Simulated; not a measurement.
**Formation energy and levels of the substitutional impurity Be_Ga in GaN (P6_3mc)**

Aim: at which Fermi levels does Be_Ga in GaN (P6_3mc) change its charge? The model is a cell of 72 host atoms with 1 Ga taken out and 1 Be put in.

Method: place-levels on r2SCAN runs: charge-transition levels and formation energies with image-charge correction and potential alignment at the atomic sites; PAW set soft_1.

The experiments to compare with:

For GaN, wurtzite (literature experimental value, sample not described, 2 K), “On the origin of Blue Luminescence in Mg doped GaN” (2017, arxiv:1708.04036) quotes earlier work: band gap (band gap at 2 K) 3.51 eV [Literature value quoted for comparison without method or sample details; may be an …].

This is a report of a sequence of runs, with most program output left out.

## (1) The structure

The cell holds 72 atoms: 35 Ga, 36 N and 1 Be. Cell: a = 9.550 Å, b = 9.550 Å, c = 10.368 Å, α = 90.0°, β = 90.0°, γ = 120.0°. It derives from GaN (space group P6_3mc). Nearest the centre at fractional (0.444, 0.556, 0.500): Be34 at 0.00 Å, N11 at 1.95 Å, N43 at 1.95 Å, N35 at 1.95 Å, N40 at 1.95 Å, Ga9 at 3.18 Å, Ga13 at 3.18 Å, Ga41 at 3.18 Å.

Screening for the image-charge correction: ε∞ = (5.83, 5.83, 6.02), ε0 = (10.10, 10.10, 11.19), computed on the host (DFPT, PBEsol, on the r2SCAN cell), and a cell off the functional's own equilibrium shifts the ionic part.

The cell's shortest repeat is 9.5 Å.

## (2) Charge states

Levels follow from differences of total energies between charge states, each relaxed by itself.

Each atom starts 0.05 Å or so off its site in a random direction: a symmetric start keeps its symmetry, and would miss off-centre moves and Jahn–Teller distortions. Forces are taken at one point at (¼, ¼, ¼). The cell holds 1 electron more than the neutral one, with a uniform background that keeps it neutral on the whole.

The sampling was tested on the host first: at the k-points planned (1x1x1 shifted 0.25 0.25 0.25) its energy lies -0.023 eV an atom from the dense-mesh value, a large miss, so this sampling is coarse for the host.

One of the inputs; charge, spin and start change from state to state.

The input, qm1.relax/input.yaml:

```yaml
crystal:
  lattice:
    - [9.54981763, 0.0, 0.0]
    - [-4.77490882, 8.27038467, 0.0]
    - [0.0, 0.0, 10.36766323]
  atoms:
    - { symbol: Ga, position: [0.22222222, 0.11111111, 0.24955312] }
    - { symbol: Ga, position: [0.11111111, 0.22222222, 0.49955312] }
    - { symbol: "N", position: [0.22222222, 0.11111111, 0.43794688] }
    - { symbol: "N", position: [0.11111111, 0.22222222, 0.18794688] }
    - { symbol: Ga, position: [0.22222222, 0.11111111, 0.74955312] }
    - { symbol: Ga, position: [0.11111111, 0.22222222, 0.99955312] }
    - { symbol: "N", position: [0.22222222, 0.11111111, 0.93794688] }
    - { symbol: "N", position: [0.11111111, 0.22222222, 0.68794688] }
    - { symbol: Ga, position: [0.22222222, 0.44444444, 0.24955312] }
    - { symbol: Ga, position: [0.11111111, 0.55555556, 0.49955312] }
    - { symbol: "N", position: [0.22222222, 0.44444444, 0.43794688] }
    - { symbol: "N", position: [0.11111111, 0.55555556, 0.18794688] }
    - { symbol: Ga, position: [0.22222222, 0.44444444, 0.74955312] }
    - { symbol: Ga, position: [0.11111111, 0.55555556, 0.99955312] }
    - { symbol: "N", position: [0.22222222, 0.44444444, 0.93794688] }
    - { symbol: "N", position: [0.11111111, 0.55555556, 0.68794688] }
    - { symbol: Ga, position: [0.22222222, 0.77777778, 0.24955312] }
    - { symbol: Ga, position: [0.11111111, 0.88888889, 0.49955312] }
    - { symbol: "N", position: [0.22222222, 0.77777778, 0.43794688] }
    - { symbol: "N", position: [0.11111111, 0.88888889, 0.18794688] }
    - { symbol: Ga, position: [0.22222222, 0.77777778, 0.74955312] }
    - { symbol: Ga, position: [0.11111111, 0.88888889, 0.99955312] }
    - { symbol: "N", position: [0.22222222, 0.77777778, 0.93794688] }
    - { symbol: "N", position: [0.11111111, 0.88888889, 0.68794688] }
    - { symbol: Ga, position: [0.55555556, 0.11111111, 0.24955312] }
    - { symbol: Ga, position: [0.44444444, 0.22222222, 0.49955312] }
    - { symbol: "N", position: [0.55555556, 0.11111111, 0.43794688] }
    - { symbol: "N", position: [0.44444444, 0.22222222, 0.18794688] }
    - { symbol: Ga, position: [0.55555556, 0.11111111, 0.74955312] }
    - { symbol: Ga, position: [0.44444444, 0.22222222, 0.99955312] }
    - { symbol: "N", position: [0.55555556, 0.11111111, 0.93794688] }
    - { symbol: "N", position: [0.44444444, 0.22222222, 0.68794688] }
    - { symbol: Ga, position: [0.55555556, 0.44444444, 0.24955312] }
    - { symbol: Be, position: [0.44444444, 0.55555556, 0.49955312] }
    - { symbol: "N", position: [0.55555556, 0.44444444, 0.43794688] }
    - { symbol: "N", position: [0.44444444, 0.55555556, 0.18794688] }
    - { symbol: Ga, position: [0.55555556, 0.44444444, 0.74955312] }
    - { symbol: Ga, position: [0.44444444, 0.55555556, 0.99955312] }
    - { symbol: "N", position: [0.55555556, 0.44444444, 0.93794688] }
    - { symbol: "N", position: [0.44444444, 0.55555556, 0.68794688] }
    - { symbol: Ga, position: [0.55555556, 0.77777778, 0.24955312] }
    - { symbol: Ga, position: [0.44444444, 0.88888889, 0.49955312] }
    - { symbol: "N", position: [0.55555556, 0.77777778, 0.43794688] }
    - { symbol: "N", position: [0.44444444, 0.88888889, 0.18794688] }
    - { symbol: Ga, position: [0.55555556, 0.77777778, 0.74955312] }
    - { symbol: Ga, position: [0.44444444, 0.88888889, 0.99955312] }
    - { symbol: "N", position: [0.55555556, 0.77777778, 0.93794688] }
    - { symbol: "N", position: [0.44444444, 0.88888889, 0.68794688] }
    - { symbol: Ga, position: [0.88888889, 0.11111111, 0.24955312] }
    - { symbol: Ga, position: [0.77777778, 0.22222222, 0.49955312] }
    - { symbol: "N", position: [0.88888889, 0.11111111, 0.43794688] }
    - { symbol: "N", position: [0.77777778, 0.22222222, 0.18794688] }
    - { symbol: Ga, position: [0.88888889, 0.11111111, 0.74955312] }
    - { symbol: Ga, position: [0.77777778, 0.22222222, 0.99955312] }
    - { symbol: "N", position: [0.88888889, 0.11111111, 0.93794688] }
    - { symbol: "N", position: [0.77777778, 0.22222222, 0.68794688] }
    - { symbol: Ga, position: [0.88888889, 0.44444444, 0.24955312] }
    - { symbol: Ga, position: [0.77777778, 0.55555556, 0.49955312] }
    - { symbol: "N", position: [0.88888889, 0.44444444, 0.43794688] }
    - { symbol: "N", position: [0.77777778, 0.55555556, 0.18794688] }
    - { symbol: Ga, position: [0.88888889, 0.44444444, 0.74955312] }
    - { symbol: Ga, position: [0.77777778, 0.55555556, 0.99955312] }
    - { symbol: "N", position: [0.88888889, 0.44444444, 0.93794688] }
    - { symbol: "N", position: [0.77777778, 0.55555556, 0.68794688] }
    - { symbol: Ga, position: [0.88888889, 0.77777778, 0.24955312] }
    - { symbol: Ga, position: [0.77777778, 0.88888889, 0.49955312] }
    - { symbol: "N", position: [0.88888889, 0.77777778, 0.43794688] }
    - { symbol: "N", position: [0.77777778, 0.88888889, 0.18794688] }
    - { symbol: Ga, position: [0.88888889, 0.77777778, 0.74955312] }
    - { symbol: Ga, position: [0.77777778, 0.88888889, 0.99955312] }
    - { symbol: "N", position: [0.88888889, 0.77777778, 0.93794688] }
    - { symbol: "N", position: [0.77777778, 0.88888889, 0.68794688] }
  host:
    repeats: [3, 3, 2]
    atoms:
      - { symbol: Ga, position: [0.66666667, 0.33333333, 0.49910624] }
      - { symbol: Ga, position: [0.33333333, 0.66666667, 0.99910624] }
      - { symbol: "N", position: [0.66666667, 0.33333333, 0.87589376] }
      - { symbol: "N", position: [0.33333333, 0.66666667, 0.37589376] }
total_charge: -1
basis:
  ecutwfc: 500
  xc_grid: 2
hamiltonian:
  xc: r2scan
  pseudopotentials: { kind: paw, paw: { folder: soft_1 } }
kpoints:
  mp_grid: { grid: [1, 1, 1], shift: [0.25, 0.25, 0.25] }
scf:
  occupations: { method: fixed }
  max_iter: 60
output:
  forces: true
  charged_corrections:
    epsilon: [5.83, 5.83, 6.02]
    static_epsilon: [10.1, 10.1, 11.19]
    defect_position: [0.444444, 0.555556, 0.499553]
relax:
  f_tol: 0.02
  max_steps: 80
  random_displacement: { amplitude: 0.05, seed: 154 }
checkpoint:
  write: "../qm1.relax.run"
  compress: false
  write_wavefunctions: true
  write_every: 100000
```

Started as:

```console
dft run input.yaml --threads 4 --pin off --max-ram 15073MiB --backend cpu --events-out ev --progress --plain --runs-dir out
```

Defect states can disperse in a cell of this size, so the energy is taken again at a 2×2×2 shifted mesh, on the relaxed structure.

The run of this state that the levels use, under r2SCAN:

The input, qm1.point/input.yaml:

```yaml
crystal:
  checkpoint: "../qm1.relax.run"
  host: checkpoint
total_charge: -1
basis:
  ecutwfc: 500
  xc_grid: 2
hamiltonian:
  xc: r2scan
  pseudopotentials: { kind: paw, paw: { folder: soft_1 } }
kpoints:
  mp_grid: { grid: [2, 2, 2], shift: [0.5, 0.5, 0.5] }
scf:
  occupations: { method: fermi_dirac, width: 0.01 }
  max_iter: 60
output:
  forces: true
  eigenvalues: true
  charged_corrections:
    epsilon: [5.83, 5.83, 6.02]
    static_epsilon: [10.1, 10.1, 11.19]
    defect_position: [0.444444, 0.555556, 0.499553]
  eigenstates: { localisation: true }
  populations: true
  band_densities: [{ bands: [v1, v1] }, { bands: [c1, c1] }]
  write_density: true
  write_potential: true
  volumetric_format: npy
  elf: true
checkpoint:
  read: "../qm1.relax.run"
  write: "../qm1.point.run"
  compress: false
  write_wavefunctions: false
  write_every: 100000
```

Relaxations under r2SCAN at one point at (¼, ¼, ¼); times on 4 threads of Arm Neoverse V1, shared host:

```csv
charge,moment (μB),occupations,outcome,steps,largest displacement against the far atoms (Å),time
−1,0,fixed,converged,7,0.12,3.8 min
0,1,fixed,converged,8,0.12,11 min
+1,0,fixed,converged,7,0.13,4.4 min
+1,2,fixed,converged,7,0.12,9.9 min
```

Single points under r2SCAN at a 2×2×2 shifted mesh; times on 4 threads of Arm Neoverse V1, shared host:

```csv
charge,moment (μB),occupations,outcome,time
−1,0,fermi-dirac,converged,3.4 min
0,1,fermi-dirac,converged,7.5 min
+1,0,fermi-dirac,converged,3.2 min
+1,2,fermi-dirac,converged,6.9 min
```

Distances (Å) from Be34 to the nearest atoms after relaxation with r2SCAN:

```csv
charge,moment (μB),1.,2.,3.,4.,5.,6.
−1,0,N 1.83,N 1.83,N 1.84,N 1.84,Ga 3.11,Ga 3.11
0,1,N 1.80,N 1.82,N 1.82,N 1.90,Ga 3.08,Ga 3.08
+1,0,N 1.79,N 1.81,N 1.82,N 1.92,Ga 3.07,Ga 3.08
+1,2,N 1.81,N 1.83,N 1.84,N 1.86,Ga 3.10,Ga 3.12
```

## (3) place-levels, r2SCAN

A charged cell interacts with its images and the background, and its potential has another zero than the host's. place-levels removes the first by a point-charge model, screened by the static dielectric constant since the ions have relaxed around the charge, and the second by comparing potentials at atoms far from the defect.

The host is a run of the defect-free crystal in the same cutoffs, grids and k-points, so that basis and sampling errors cancel in part in the differences. The host is run in a cell of 4 atoms on a matching mesh. Its band edges are searched through the zone by a band path, so the gap is smaller than, or equal to, that on the mesh. Chemical potentials are energies per atom of Ga (alpha-Ga (Cmce)) and Be (hcp), run with the same functional and cutoff.

The input, levels.point.yaml:

```yaml
host:
  run: host.point.run
states: [qm1.point.run, q0_M1.point.run, qp1.point.run, qp1_M2.point.run]
geometry_from:
  qm1.point.run: qm1.relax.run
  q0_M1.point.run: q0_M1.relax.run
  qp1.point.run: qp1.relax.run
  qp1_M2.point.run: qp1_M2.relax.run
  host.point.run: host.relax.run
chemical_potentials:
  Ga:
    energy: -3790.270342
    dataset: <sha256 of the dataset>
  Be:
    energy: -93.340556
    dataset: "<sha256 of the dataset>"
epsilon: [5.83, 5.83, 6.02]
static_epsilon: [10.1, 10.1, 11.19]
vertical:
  - { from: qm1.point.run, to: qm1.point_neutral.run }
  - { from: qp1.point.run, to: qp1.point_neutral.run }
  - { from: qp1_M2.point.run, to: qp1_M2.point_neutral.run }
```

Started as:

```console
dft place-levels levels.point.yaml -- --threads 4 --pin off --max-ram 15073MiB
```

Elapsed: 0.49 s, on 4 threads of Arm Neoverse V1, shared host.

Under r2SCAN the gap is 2.35 eV, (+1/0) 0.00 (with band filling), (0/−1) 0.07 eV.

Levels between the charges placed, in eV above the valence top:

```csv
,gap (eV),(+1/0),(0/−1)
r2SCAN,2.35,0.00,0.07
```

Corrections by state:

```csv
charge,moment (μB),image terms and alignment (eV),band filling (eV),ε used,"over the lowest of its charge, as the program ranks them, band filling apart (eV)"
+1,0.0,-0.165,-0.223,"principal values (10.10, 10.10, 11.19)",0.000
0,1.0,0.000,-,-,0.000
−1,0.0,0.392,-,"principal values (10.10, 10.10, 11.19)",0.000
+1,2.0,-0.154,-,"principal values (10.10, 10.10, 11.19)",0.066
```

The charged structures listed were also run neutral, and place-levels reads from each pair, by the potential or the spins, how wide the charge is by which they differ; that can be the carrier of either run.

```csv
charge,rms radius (Å),spread where it is widest against the cell (Å),wide from (Å),reading
+1,5.9,3.24,1.43,wide
−1,5.3,3.07,1.43,wide
```

The neutral runs of these pairs need not share the spin of the lowest neutral state, and very wide values only mean spread over the cell.

From the program's caveats on the states, each cut to its opening words:

- charge +1: it parts from the run at its places by a charge that spreads by about 3.2 Å along one vector (1.4 Å or more is wide), by its potential at epsilon [5.83, 5.83, [...]
- charge +1: a band-filling correction moves a carrier to the host's band edge, which changes its energy by -0.223 eV
- charge +1: its alignment with the host at atomic sites is doubtful: the mean over the far sites moves by +0.0597 eV from their farther parts to their nearer, more than [...]
- charge +1: the host's ions (past the first shell or, of a walk that freed a part, those that it held) aren't shown at rest: they stand up to 0.064 Å off their sites, 1.80 [...]
- charge +1: its sublattices stand up to 0.0090 Å off the host's, which by the two runs' forces adds about +0.01 eV to its energy against the host's, and moves the band [...]
- charge +1: its displacements don't fall off away from the defect: farther atoms stand 0.01 Å off the host's places
- charge 0 (1 μB): its moments are held at its close (magnetization.spin_locking), by a field of 0.024 eV a Bohr magneton, and its energy and levels are of the state that this [...]
- charge 0 (1 μB), +1 (2 μB): flagged: stability check not made
- charge −1, +1 (2 μB): how wide its charge is, is not read beside other atoms or cores, and a band state would take no correction
- charge +1 (2 μB): its alignment with the host at atomic sites is doubtful: the mean over the far sites moves by +0.0505 eV from their farther parts to their nearer, more than [...]
- charge +1 (2 μB): its moments are held at its close (magnetization.spin_locking), by a field of 0.054 eV a Bohr magneton, and its energy and levels are of the state that this [...]

The host's formation energy from the elements is -0.653 eV per atom; it sets how far the chemical potentials can move.

Limit set by the element alone; other compounds of these elements are not counted. Chemical potentials from the elements' reference states: Ga 0.00 eV, N -1.31 eV, Be 0.00 eV. Formation energies (Ga-rich), with the Fermi level at the valence top and at the conduction bottom (gap 2.35 eV):

```csv
charge,at valence top (eV),at conduction bottom (eV),correction included (eV)
+1,1.35,3.70,-0.39
0,1.34,1.34,0.00
−1,1.42,-0.93,0.39
```

(Fermi level (eV), lowest formation energy (eV)): (0.00, 1.34), (0.21, 1.20), (0.43, 0.99), (0.64, 0.78), (0.85, 0.56), (1.07, 0.35), (1.28, 0.13), (1.50, -0.08), (1.71, -0.29), (1.92, -0.51), (2.14, -0.72), (2.35, -0.93)

(Part 1 of 2 ends here.)

[Logs are printed without paths, hosts, clocks, repeated set-up lines and the standing remarks that a program may print on its own settings, such as how far it seeks lower states.]

[Hosts, paths, dates, database ids (printed as entryN), source tags and the programs' standing remarks are cut or masked in the printed files.]

[Where a table of states has a column of steps, it counts the stored structures, which are thinned; the runs took as many ionic steps or more.]

[A defect's name tells the site on which it was built; relaxed atoms can leave that site.]

[For some hosts the program warned that the k-mesh of the response run may be too coarse for force constants and the static dielectric constant; such warnings are not shown here.]
